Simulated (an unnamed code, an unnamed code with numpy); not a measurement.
# Calculated records

### Carriers in CeO2

It takes space group Fm-3m (No. 225, cubic). The conventional cell has a = 5.399 Å, b = 5.399 Å, c = 5.399 Å, α = 90.00°, β = 90.00°, γ = 90.00°. Nearest to Ce lie 8 O at 2.34 Å. Nearest to O lie 4 Ce at 2.34 Å. Farther neighbours and most contacts between anions are not listed.

```yaml
method: DFT PBEsol, scalar-relativistic, plane waves, PAW; PAW set soft_1
program: the unnamed code and the unnamed code with numpy post-processing
settings_of_one_run: cutoff 600 eV, 8×8×8 k-mesh, fixed occupations, PAW set soft 1
cost: 7 runs, 7.2 s in all on 8 threads of Arm Neoverse V2, shared host (the runs of this entry)
notes: A second conduction valley lies only 0.029 eV higher, about kT at 300 K or less and within the error of the functional, so it shares the electrons and the place of the minimum is not settled. Semilocal functionals usually give gaps that are too small, and light masses that are too light along with them. Spin–orbit coupling is left out, which can shift and split bands of the heavier elements. The run has no spin, although the cell holds d or f elements that can carry moments.
gap: 1.957 eV, indirect
valence_band_maximum: Γ–K at 0.72
conduction_band_minimum: L
electron_masses_m: 1.3, 10.6, 10.6
electron_valleys: 4
hole_masses_m: 1.07, 1.27, 1.96
hole_valleys: 12
seebeck_coefficient_at_300_k_n_type_1e19_cm_minus3_x_y_z: -674, -674, -674 µV/K
seebeck_coefficient_at_300_k_p_type_1e19_cm_minus3_x_y_z: 560, 560, 560 µV/K
```

CeO2 has an indirect gap of 1.96 eV at this level, from Γ–K at 0.72 to L, with conductivity masses of 3.1 mₑ (from the curvature) for electrons and 1.4 mₑ for holes. The thermal electron mass at 300 K is 6.7 mₑ, far from the curvature value, so the band is not a simple parabola over kT or further valleys take part. The conduction valley is strongly anisotropic: its heaviest mass is 8.2 times its lightest.

[Launcher and loader lines and one remark on files are left out of these logs.]

[Logs are printed without paths, hosts, clocks, repeated set-up lines and the standing remarks that a program may print on its own settings, such as how far it seeks lower states.]

[Hosts, paths, dates, database ids (printed as entryN), source tags and the programs' standing remarks are cut or masked in the printed files.]
